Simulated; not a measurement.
# The gap of CsGeCl3 (R3m): a ladder of methods and an error budget, part 3 of 3

Aim: a best estimate of the quasiparticle gap of CsGeCl3 (R3m), with each correction and its cost laid out.

Density functionals, hybrids, G0W0, plane waves, PAW. Known limits of the many-body steps: not at the basis limit; no spin-orbit coupling.

So far. Step 11 (G0W0, 4×4×4 mesh, 968 empty bands, screening to 190 eV): Against the run with 4×4×4 mesh, 342 empty bands, screening to 95 eV, the gap moves by +0.15 eV. Step 12 (G0W0@HSE06, 4×4×4 mesh, 968 empty bands, screening to …): Against the run with 4×4×4 mesh, 968 empty bands, screening to 190 eV on PBE, the gap moves by +0.46 eV, while the start moved by +0.75 eV.

In doubt: masses and optical values from hybrid runs of this build are listed as unsure (step 12), which bears on the screening that GW takes from such a start.

## (13) G0W0@PBE, 4×4×4 mesh, 968 empty bands, screening to 190 eV, plasmon pole

A plasmon pole stands in for the full frequency dependence of the screening; this run shows what that costs in accuracy.

This step: G0W0 on PBE, plane waves, PAW.

input.yaml

```yaml
crystal:
  lattice:
    - [3.8468163907, 2.2209604787, 3.1783005336]
    - [-3.8468163907, 2.2209604787, 3.1783005336]
    - [0.0, -4.4419209574, 3.1783005336]
  atoms:
    - { symbol: Cs, position: [0.99840335, 0.99840335, 0.99840335] }
    - { symbol: Ge, position: [0.51553315, 0.51553315, 0.51553315] }
    - { symbol: Cl, position: [0.49671267, 0.49671267, 0.94863817] }
    - { symbol: Cl, position: [0.49671267, 0.94863817, 0.49671267] }
    - { symbol: Cl, position: [0.94863817, 0.49671267, 0.49671267] }
kpoints:
  mp_grid: { grid: [4, 4, 4] }
hamiltonian:
  xc: pbe
scf:
  occupations: { method: fixed }
gw:
  n_empty_bands: 968
  ecut_chi: 190.0
  qp_bands: [v2, c2]
  qp_kpoints: band_edges
  screening: { model: godby_needs }
```

On the command line:

```bash
dft run input.yaml --threads 3 --pin off --max-ram 64512MiB --backend cuda --events-out ev --progress --plain --runs-dir out --devices 1 --max-vram 24GiB  # rebuilt from the run's record
```

Numbers of over 12 decimals in the logs are rounded to 6 here.

Log:

```text
GPUs: using 1 of 1 available (devices: 1).
[...]
GPU FFT provider: cuFFT
GPU libraries: cuBLAS 13.8.2, cuFFT 12.4.0, cuSOLVER 12.3.4
Crystal: 5 atoms, lattice volume = 162.925 Å³
Basis set: ecut = 420 eV, 3179 PW (Γ)
Bands: 27, of which v1, the nominal top of the filled ones, is band 22 counted from 1 (21 counted from 0)
Symmetry: 6 space group operations
[...]
k-points: 13 of 64 (time reversal used)
[...]
6    24      6.3520    -8.3873    -3.6327   -12.6165  0.8037     6.9510     6.9485  root
[...]
12    21      1.5475   -21.0914     2.9249   -16.7392  0.7721     0.1005     0.1202  root
    12    22      3.7940   -18.3348     0.8031   -16.5928  0.7874     2.8503     2.8551  root
    12    23      5.8986    -7.8371    -3.5011   -11.8750  0.8095     6.4373     6.4354  root
    12    24      5.8986    -7.8371    -3.5011   -11.8750  0.8095     6.4373     6.4354  root
[key lines of the parts left out:]
SCF converged after 6 iterations
Free energy (F): -13211.044462 eV
Fermi energy:    3.794029 eV
```

The job ended after 63 s (1 × NVIDIA H100 80GB HBM3 (shared by 3 runs) with 3 threads of AMD EPYC 7R13 (Zen 3), shared host; peak memory 7.5 GiB).

Numbers from this step:

| Quantity | Value |
| --- | --- |
| bands summed | 990 |
| plasmon-pole fit frequency | 19.30 eV |
| RPA ε∞ on this mesh (eigenvalues) | 3.696, 3.818, 3.818 |
| plane waves in the screening matrix | 961 |
| G0W0 gap on the mesh | 3.580 eV |
| k of the valence top | -0.5, -0.5, -0.5 |
| k of the conduction bottom | -0.5, -0.5, -0.5 |
| starting gap on the mesh | 2.105 eV |
| least direct G0W0 gap on the computed points | 3.580 eV |

Against the run with 4×4×4 mesh, 968 empty bands, screening to 190 eV, the gap moves by −0.007 eV.

## (14) G0W0@r2SCAN, 4×4×4 mesh, 968 empty bands, screening to 190 eV

This step: G0W0 on r2SCAN, plane waves, PAW.

Changes to input.yaml since step 13:

```diff
@@ -14,3 +14,3 @@
 hamiltonian:
-  xc: pbe
+  xc: r2scan
 scf:
@@ -22,2 +22,2 @@
   qp_kpoints: band_edges
-  screening: { model: godby_needs }
+  screening: { model: contour_deformation }
```

Log:

```text
GPUs: using 1 of 1 available (devices: 1).
[...]
GPU FFT provider: cuFFT
GPU libraries: cuBLAS 13.8.2, cuFFT 12.4.0, cuSOLVER 12.3.4
Crystal: 5 atoms, lattice volume = 162.925 Å³
Basis set: ecut = 500 eV, 4103 PW (Γ), exchange–correlation on 160×160×160 points (64 copies of the dense FFT grid, shifted against one another)
Bands: 27, of which v1, the nominal top of the filled ones, is band 22 counted from 1 (21 counted from 0)
[...]
4    24      7.8475    -8.9574    -4.0055   -13.5849  0.7833     8.4776     8.4695  root
[...]
12    21      1.1370   -21.0731     2.6970   -17.0906  0.7616    -0.1855    -0.1485  root
    12    22      3.5763   -18.3002     0.6771   -16.7126  0.7852     2.6547     2.6659  root
    12    23      5.9843    -7.7831    -3.5046   -11.8194  0.8053     6.5199     6.5160  root
    12    24      5.9843    -7.7831    -3.5046   -11.8194  0.8053     6.5199     6.5160  root
[key lines of the parts left out:]
SCF converged after 7 iterations
Free energy (F): -13247.053462 eV
Fermi energy:    3.576340 eV
```

The job ended after 54 s (1 × NVIDIA H100 80GB HBM3 (shared by 3 runs) with 3 threads; peak memory 4.5 GiB).

This step gave:

- bands summed: 990
- RPA ε∞ on this mesh (eigenvalues): 3.324, 3.446, 3.446
- plane waves in the screening matrix: 961
- G0W0 gap on the mesh: 3.850 eV
- k of the valence top: -0.5, -0.5, -0.5
- k of the conduction bottom: -0.5, -0.5, -0.5
- starting gap on the mesh: 2.408 eV
- least direct G0W0 gap on the computed points: 3.850 eV

Against the run with 4×4×4 mesh, 968 empty bands, screening to 190 eV on HSE06, the gap moves by −0.19 eV, while the start moved by −0.44 eV.

## (15) The ladder

Times are wall times on 1 × NVIDIA H100 80GB HBM3 (shared by 3 runs) with 3 threads of AMD EPYC 7R13 (Zen 3), shared host, good to a factor of about two. G0W0 rows are gaps on the mesh, lowered by the amount that the mesh misses the start's edges, a rough step that assumes the same correction there.

| level | gap (eV) | least direct gap (eV) | time |
| --- | --- | --- | --- |
| PBE | 2.10 | 2.10 | 4.2 s |
| LDA | 1.97 | 1.97 | 2.4 s |
| PBE+SOC | 2.01 | 2.01 | 3.1 s |
| r2SCAN | 2.41 | 2.41 | 4.9 s |
| HSE06 | 2.85 | 2.85 | 31 s |
| PBE0 | 3.53 | 3.53 | 32 s |
| DDH-PBE0 | 3.66 | 3.66 | 44 s |
| G0W0@PBE (342 empty bands) | 3.44 | - | 12 s |
| G0W0@PBE (968 empty bands) | 3.59 | - | 45 s |
| G0W0@HSE06 (968 empty bands) | 4.04 | - | 2.3 min |
| G0W0@PBE (968 empty bands, plasmon pole) | 3.58 | - | 63 s |
| G0W0@r2SCAN (968 empty bands) | 3.85 | - | 54 s |

## (16) Adding up the best estimate

| term | eV | running total (eV) |
| --- | --- | --- |
| G0W0 on the mesh, top rung | 3.587 | 3.587 |
| to the limit, by a line in one over the bands through the two top rungs | +0.087 | 3.674 |
| spin-orbit change, from PBE | −0.094 | 3.580 |

Changes that are not added in, each against a run with equal bands and cutoff:

| change | eV |
| --- | --- |
| start HSE06 | +0.46 |
| plasmon pole in place of full frequency | −0.01 |
| start r2SCAN | +0.26 |

## (17) What came out

| Quantity | Value |
| --- | --- |
| PBE gap | 2.10 eV, indirect (only 1 meV under the direct gap) |
| HSE06 | 2.85 eV |
| PBE0 | 3.53 eV |
| DDH-PBE0 | 3.66 eV |
| G0W0, top rung on the mesh | 3.59 eV |
| best estimate, G0W0@PBE with spin-orbit change | 3.58 eV |
| GW settings of the top rung | 4×4×4 mesh, 968 empty bands, screening to 190 eV |
| known limits | one-shot GW, static lattice; one k mesh, untested |

What this shows: The best estimate for G0W0@PBE is 3.58 eV, direct on the mesh, against 2.01 eV at the start (both with spin-orbit coupling). The limit rests on the two highest rungs, unchecked by another pair. Of the changes left open the largest, +0.46 eV, comes from starting at HSE06. Among the functionals DDH-PBE0 comes nearest: −0.01 eV from the estimate without its spin-orbit term (3.67 eV). The RPA ε∞ on the GW mesh averages 3.8 against 3.7 from perturbation theory, which takes a denser mesh of its own and holds the xc response as well. All runs took 7.6 min, 69 % of it in G0W0.

[Paths, hosts, dates, memory and timing lines, banners, echoed tables and standing remarks are left out of the program output.]

[Logs are printed without paths, hosts, clocks, repeated set-up lines and the standing remarks that a program may print on its own settings, such as how far it seeks lower states.]

[Runs of the session that timed out or met a known fault of the program may be left out.]

[Cells called generated may have been cut or substituted from an entry of the Crystallography Open Database or the Materials Project.]

[Hosts, paths, dates, database ids (printed as entryN), source tags and the programs' standing remarks are cut or masked in the printed files.]
